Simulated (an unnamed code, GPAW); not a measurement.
**Accuracy in the optics of SiO (model structure)**

Settings are changed, step by step, from a base run on SiO (model structure). The cell was made here by substitution or stacking, whether or not such a phase is known. The cell is first relaxed with the unnamed code.

Method: DFT, revPBE, plane-wave PAW (GPAW data sets), scalar-relativistic, RPA, optical limit, in GPAW 26.7.0.

Most raw output is cut from this account.

### 1. Set-up

The cell holds 4 atoms: 2 Si and 2 O. Cell: a = 3.703 Å, b = 2.943 Å, c = 28.416 Å, α = 90.0°, β = 90.0°, γ = 90.0°. All Sn replaced by Si in a single layer of SnO. Vacuum lies along c. The height across the vacuum is the one that the program set for its solve, not the one typed.

### 2. Relaxation

Spectra hang on bond lengths, so the cell is first brought to its minimum.

This step: DFT, revPBE, plane-wave PAW, default files, scalar-relativistic, relaxation (unnamed code).

File input.yaml:

```yaml
crystal:
  lattice:
    - [3.70297661, 0.0, 0.0]
    - [0.0, 2.94258487, 0.0]
    - [0.0, 0.0, 18.63175157]
  atoms:
    - { symbol: Si, position: [0.0, 0.0, 0.56194369] }
    - { symbol: Si, position: [0.5, 0.5, 0.43805631] }
    - { symbol: O, position: [0.276287, 0.5, 0.5290475] }
    - { symbol: O, position: [0.776287, 0.0, 0.4709525] }
  periodic: [true, true, false]
kpoints:
  mp_grid: { grid: [6, 8, 1] }
scf:
  occupations: { method: fermi_dirac, width: 0.05 }
hamiltonian:
  xc: revpbe
output:
  forces: true
  stress: true
  write_density: true
  write_potential: true
  elf: true
  volumetric_format: npy
relax:
  f_tol: 0.02
  max_steps: 50
  cell: {}
```

The run is started by

```
> dft run input.yaml --threads 1 --pin off --max-ram 4096MiB --backend cpu --events-out ev --progress --plain --runs-dir out
```

The job ended after 1.8 min (1 thread of Arm Neoverse V2, shared host; peak memory 0.46 GiB).

With the open boundary the program solves in a cell lengthened to 28.4 Å along the normal; volumes below are of that cell.

Relaxation path:

```
step  energy less that of the first step (eV)  largest force component (eV/Å)  volume (Å³)
   1                                   0.0000                          0.5324       309.64
   2                                  -0.1422                          0.3478       318.76
   3                                  -0.3008                          0.0918       323.12
   4                                  -0.3549                          0.2223       328.57
   5                                  -0.3625                          0.0837       333.24
   6                                  -0.3639                          0.0562       332.83
   7                                  -0.3645                          0.0113       332.51
   8                                  -0.3645                          0.0017       332.66
  9*                                  -0.4449                          0.0096       332.66
  10                                  -0.4732                          0.0365       342.00
  11                                  -0.4754                          0.1148       350.80
  12                                  -0.4773                          0.0135       349.73
 13*                                  -0.4913                          0.0160       349.73
  14                                  -0.4913                          0.0036       351.12
 15*                                  -0.4918                          0.0037       351.12
```

Relaxation steps marked * repeat the geometry before them on a plane-wave basis chosen anew for their cell, so energy and pressure can jump there.

Forces are held to the 4 operations that the run works with; a distortion that breaks them can't arise in this run.

```
cell as run  before  after   change
      a (Å)   3.703  4.566  +23.3 %
      b (Å)   2.943  2.706   -8.0 %
```

The atoms that moved most (Å, along periodic axes as changes of fractional coordinates times the final cell, across vacuum about the mean position):

```
atom      dx     dy      dz  length
  O3  -0.140  0.000  -0.274   0.308
  O4  -0.140  0.000   0.274   0.308
 Si2   0.140  0.000   0.112   0.179
 Si1   0.140  0.000  -0.112   0.179
```

Final coordinates:

```
Si O
1.0
     4.56586    0.00000    0.00000
     0.00000    2.70622    0.00000
     0.00000    0.00000   28.41648
Si O
2 2
Direct
  0.03072 0.00000 0.36451
  0.53072 0.50000 0.29115
  0.24557 0.50000 0.33723
  0.74557 0.00000 0.31844
```

The relaxation ends with a largest force component of 0.0037 eV/Å.

### 3. Ground state

The self-consistent density comes first; it also tells whether there is a gap, which decides the occupations and the need for a Drude term.

This step: DFT, revPBE, plane-wave PAW (GPAW data sets), scalar-relativistic, ground state (GPAW 26.7.0).

The cell differs from the one that the last finished run ended in (c 28.416 → 18.632 Å).

File gs.py:

```python
from ase import Atoms
from ase.dft.bandgap import bandgap
from gpaw import GPAW, PW, FermiDirac

atoms = Atoms(['Si', 'Si', 'O', 'O'],
              cell=[[4.565855849500, 0.000000000000, 0.000000000000],
                    [0.000000000000, 2.706217736400, 0.000000000000],
                    [0.000000000000, 0.000000000000, 18.631751570000]],
              scaled_positions=[[0.030721203100, 1.000000000000, 0.555944671500],
                                [0.530721203100, 0.500000000000, 0.444055328500],
                                [0.245565796900, 0.500000000000, 0.514331538300],
                                [0.745565796900, 0.000000000000, 0.485668461700]],
              pbc=[True, True, False])
atoms.calc = GPAW(mode=PW(400), xc='revPBE', kpts={'size': (5, 8, 1), 'gamma': True},
                  occupations=FermiDirac(0.05), maxiter=150, txt='gs.txt')
print('energy (eV)', atoms.get_potential_energy())
print('Fermi level (eV)', atoms.calc.get_fermi_level())
print('valence electrons', atoms.calc.get_number_of_electrons())
print('gap (eV)', bandgap(atoms.calc, output=None)[0])
print('direct gap (eV)', bandgap(atoms.calc, direct=True, output=None)[0])
atoms.calc.write('gs.gpw')
```

The run is started by

```
> OMP_NUM_THREADS=1 python gs.py
```

Read-outs, printed or worked out from the files:

| Property | Result |
| --- | --- |
| energy | -21.55 eV |
| Fermi energy | -2.043 eV |
| gap on the k-mesh | 1.506 eV |
| direct gap on the mesh | 1.506 eV |
| electrons | 20 |

There is a gap, 1.51 eV on this mesh (points off the mesh can give less), so no carriers' term is needed.

### 4. Bands for the response

The response needs many more empty bands than the density does.

This step: DFT, revPBE, plane-wave PAW (GPAW data sets), scalar-relativistic, bands at fixed density (GPAW 26.7.0).

File nscf.py:

```python
from ase.dft.bandgap import bandgap
from gpaw import GPAW, FermiDirac

calc = GPAW('gs.gpw').fixed_density(kpts={'size': (14, 24, 1), 'gamma': True}, nbands=58, convergence={'bands': 52},
                                    occupations=FermiDirac(0.001), txt='nscf.txt')
print('gap (eV)', bandgap(calc, output=None)[0])
print('direct gap (eV)', bandgap(calc, direct=True, output=None)[0])
print('top band over the Fermi level (eV)', min(calc.get_eigenvalues(kpt=k)[51] for k in range(len(calc.get_ibz_k_points()))) - calc.get_fermi_level())
calc.write('full.gpw', mode='all')
```

The run is started by

```
> OMP_NUM_THREADS=1 python nscf.py
```

This step gave:

- gap on the k-mesh: 1.409 eV
- direct gap on the mesh: 1.409 eV

### 5. Dielectric function, RPA

Local fields let the induced charge screen the field inside the cell, which as a rule lowers ε, most along directions where the density is uneven.

This step: DFT, revPBE, plane-wave PAW (GPAW data sets), scalar-relativistic, RPA, optical limit (GPAW 26.7.0).

File df.py:

```python
from gpaw.response.df import DielectricFunction

df = DielectricFunction('full.gpw', frequencies={'type': 'nonlinear', 'domega0': 0.03, 'omega2': 8},
                        ecut=30,
                        eta=0.1,
                        nbands=52,
                        truncation='2D',
                        txt='df.txt')
for direction in ['x', 'y', 'z']:
    df.get_polarizability(xc='RPA', direction=direction, filename=f'df_{direction}.csv')
```

The run is started by

```
> OMP_NUM_THREADS=1 python df.py
```

This step gave:

* static polarisability along x: 1.688 Å
* strongest absorbance peak: 9.453 eV
* peak absorbance: 8.330 %

The absorbance of the free sheet has structure finer than the step of the table below, so its rows give means over 0.5 eV, whole bins alone (the curve runs from 0 to 17.7 eV). Peaks (eV: height): E ∥ x 4.38: 3.85, 6.39: 5.67, 7.91: 6.00, 9.48: 8.31, 11.63: 6.28, 13.43: 6.78, 14.40: 7.68; E ∥ y 2.62: 12.2, 3.68: 5.71, 4.38: 5.03, 7.73: 6.67, 9.15: 8.21, 12.42: 9.01.

Values under the direct gap are tails of Lorentzian lines. The absorbance of the free sheet by photon energy; means over each step:

```
photon energy (eV)  E ∥ x (%)  E ∥ y (%)
               0.5    0.00810     0.0366
               1.0     0.0603      0.262
               1.5      0.840       3.33
               2.0       1.67       8.41
               2.5       1.37       10.6
               3.0      0.712       6.70
               3.5       1.31       4.64
               4.0       2.46       2.26
               4.5       3.41       3.10
               5.0       3.38       2.10
               5.5       4.19       1.94
               6.0       5.19       2.12
               6.5       4.96       1.81
               7.0       3.78       1.71
               7.5       3.68       4.44
               8.0       5.64       5.55
               8.5       5.42       4.48
               9.0       5.83       7.09
               9.5       7.94       7.17
              10.0       6.78       5.32
              10.5       5.34       5.03
              11.0       4.88       5.20
              11.5       5.80       7.00
              12.0       5.86       7.97
              12.5       5.16       8.53
              13.0       5.49       7.35
              13.5       6.40       6.44
              14.0       5.56       5.01
              14.5       7.34       5.30
              15.0       6.65       4.72
              15.5       6.04       4.69
              16.0       5.86       4.80
              16.5       5.93       4.81
              17.0       6.11       4.36
```

### 6. Scissors of 1 eV

The gap is opened by hand; the transitions move up and the static response falls.

Changes to df.py since step 5:

```diff
@@ -7,4 +7,5 @@
                         truncation='2D',
+                        eshift=1,
                         txt='df.txt')
-for direction in ['x', 'y', 'z']:
+for direction in ['x']:
     df.get_polarizability(xc='RPA', direction=direction, filename=f'df_{direction}.csv')
```

The run is started by

```
> OMP_NUM_THREADS=1 python df.py
```

Read-outs, printed or worked out from the files:

* static polarisability along x: 1.365 Å
* strongest absorbance peak: 10.46 eV
* peak absorbance: 9.209 %

The absorbance of the free sheet has structure finer than the step of the table below, so its rows give means over 0.5 eV, whole bins alone (the curve runs from 0 to 17.7 eV). Peaks (eV: height): base run 4.38: 3.85, 6.39: 5.67, 7.91: 6.00, 9.48: 8.31, 11.63: 6.28, 13.43: 6.78, 14.40: 7.68; scissors of 1 eV 5.37: 4.72, 7.38: 6.61, 8.89: 6.80, 10.45: 9.21, 12.67: 6.74, 14.49: 7.25, 15.44: 8.19.

The runs together. The absorbance of the free sheet by photon energy; means over each step:

```
photon energy (eV)  base run (%)  scissors of 1 eV (%)
               0.5       0.00810               0.00227
               1.0        0.0603                0.0101
               1.5         0.840                0.0318
               2.0          1.67                 0.126
               2.5          1.37                  1.38
               3.0         0.712                  2.51
               3.5          1.31                  1.92
               4.0          2.46                 0.962
               4.5          3.41                  1.69
               5.0          3.38                  3.08
               5.5          4.19                  4.16
               6.0          5.19                  4.07
               6.5          4.96                  4.96
               7.0          3.78                  6.09
               7.5          3.68                  5.82
               8.0          5.64                  4.42
               8.5          5.42                  4.22
               9.0          5.83                  6.37
               9.5          7.94                  6.08
              10.0          6.78                  6.47
              10.5          5.34                  8.76
              11.0          4.88                  7.49
              11.5          5.80                  5.88
              12.0          5.86                  5.35
              12.5          5.16                  6.32
              13.0          5.49                  6.35
              13.5          6.40                  5.59
              14.0          5.56                  5.93
              14.5          7.34                  6.87
              15.0          6.65                  5.96
              15.5          6.04                  7.84
              16.0          5.86                  7.10
              16.5          5.93                  6.45
              17.0          6.11                  6.24
```

The static polarisability goes from 1.69 to 1.37 Å and the strongest peak goes from 9.45 to 10.5 eV.

### 7. Fewer bands

How many empty bands does the window need?

Changes to df.py since step 6:

```diff
@@ -5,5 +5,4 @@
                         eta=0.1,
-                        nbands=52,
+                        nbands=24,
                         truncation='2D',
-                        eshift=1,
                         txt='df.txt')
```

The run is started by

```
> OMP_NUM_THREADS=1 python df.py
```

Read-outs, printed or worked out from the files:

```
static polarisability along x : 1.609 Å
```

The runs together. The absorbance of the free sheet by photon energy; read off at these points:

```
photon energy (eV)  base run (%)  fewer bands (%)
              0.00             0                0
              0.50       0.00698          0.00694
              1.00        0.0492           0.0489
              1.50         0.953            0.949
              1.88          2.24             2.23
              2.00          1.72             1.72
              2.50          1.60             1.60
              3.00         0.619            0.615
              3.50          1.46             1.45
              4.00          2.42             2.35
              4.38          3.85             3.76
              4.50          3.34             3.25
              5.00          3.63             3.56
              5.50          4.45             4.34
              6.00          5.40                -
              6.50          4.98                -
              7.00          3.80                -
              7.50          3.41                -
              7.91          5.98                -
              8.00          5.64                -
              8.50          5.55                -
              9.00          5.84                -
              9.50          8.26                -
             10.00          6.86                -
             10.50          5.20                -
             11.00          4.65                -
             11.50          5.84                -
             11.63          6.27                -
             12.00          5.92                -
             12.50          5.06                -
             13.00          5.49                -
             13.43          6.77                -
             13.50          6.73                -
             14.00          5.32                -
             14.40          7.67                -
             14.50          7.64                -
             15.00          6.79                -
             15.50          6.13                -
             16.00          5.90                -
             16.50          5.90                -
             17.00          6.14                -
             17.50          4.71                -
```

The static polarisability goes from 1.69 to 1.61 Å.

### 8. Local-field cutoff, 20 eV

The size of the dielectric matrix is changed.

File df.py:

```python
from gpaw.response.df import DielectricFunction

df = DielectricFunction('full.gpw', frequencies={'type': 'nonlinear', 'domega0': 0.03, 'omega2': 8},
                        ecut=20,
                        eta=0.1,
                        nbands=52,
                        truncation='2D',
                        txt='df.txt')
for direction in ['z']:
    df.get_polarizability(xc='RPA', direction=direction, filename=f'df_{direction}.csv')
```

The run is started by

```
> OMP_NUM_THREADS=1 python df.py
```

The local-field cutoff is low, so local fields may not be converged.

The Im polarisability per area has structure finer than the step of the table below, so its rows give means over 0.5 eV, whole bins alone (the curve runs from 0 to 17.7 eV). Peaks (eV: height): base run 7.50: 0.229, 8.89: 0.303, 11.03: 0.296, 12.67: 0.304, 14.96: 0.461; local-field cutoff, 20 eV 7.50: 0.237, 8.89: 0.306, 11.03: 0.297, 12.67: 0.314, 14.96: 0.464.

The runs together. The Im polarisability per area by photon energy; means over each step:

```
photon energy (eV)  base run (Å)  local-field cutoff, 20 eV (Å)
               0.5        4.2e-4                         4.3e-4
               1.0       0.00106                        0.00110
               1.5       0.00434                        0.00464
               2.0        0.0104                         0.0110
               2.5        0.0225                         0.0235
               3.0        0.0353                         0.0354
               3.5        0.0330                         0.0329
               4.0        0.0180                         0.0186
               4.5        0.0301                         0.0314
               5.0        0.0723                         0.0749
               5.5        0.0581                         0.0588
               6.0        0.0733                         0.0738
               6.5         0.107                          0.107
               7.0         0.163                          0.167
               7.5         0.186                          0.191
               8.0         0.150                          0.151
               8.5         0.178                          0.179
               9.0         0.279                          0.279
               9.5         0.202                          0.199
              10.0         0.133                          0.134
              10.5         0.184                          0.188
              11.0         0.269                          0.270
              11.5         0.238                          0.237
              12.0         0.272                          0.274
              12.5         0.295                          0.303
              13.0         0.274                          0.282
              13.5         0.257                          0.264
              14.0         0.236                          0.240
              14.5         0.282                          0.295
              15.0         0.449                          0.454
              15.5         0.427                          0.431
              16.0         0.411                          0.417
              16.5         0.360                          0.367
              17.0         0.304                          0.306
```

### 9. The ladder

Missteps, static runs and runs along another axis are left out of this table.

Results by setting:

```
no.                       run  static polarisability along x (Å)
  1  dielectric function, RPA                              1.688
  2          scissors of 1 eV                              1.365
  3               fewer bands                              1.609
```

### 10. What came out

| Item | Value |
| --- | --- |
| static polarisability along x | 1.69 Å |
| strongest absorbance peak | 9.45 eV |
| peak absorbance | 8.33 % |

What this shows: The static polarisability moves most in “scissors of 1 eV” (-19 %) and “fewer bands” (-5 %). In the base run the highest peak of the absorbance is 8.3 % of normally incident light, at 9.45 eV (E ∥ x, up to 18 eV). Across the runs of step 9 the static polarisability along x runs from 1.37 Å (scissors of 1 eV) to 1.69 Å (dielectric function, RPA). Excitons and phonon-assisted transitions are missing; revPBE gaps are as a rule too small, which pulls the onset down and the polarisability up. The sum runs over mesh points, so small or evenly spaced maxima can still be ripples of the mesh. The curves end at 18 eV, about where the summed bands run out. GPAW gives the polarisability directly, with the Coulomb interaction cut off across the sheet. In this version of GPAW the matrix elements of the optical limit are incomplete, which can lower ε − 1 by up to a tenth where first-row anions or d states rule, and shift it by more in d metals.

[Machine, clock and banner lines and Python warnings are left out of the logs.]

[Logs are printed without paths, hosts, clocks, repeated set-up lines and the standing remarks that a program may print on its own settings, such as how far it seeks lower states.]

[Hosts, paths, dates, database ids (printed as entryN), source tags and the programs' standing remarks are cut or masked in the printed files.]
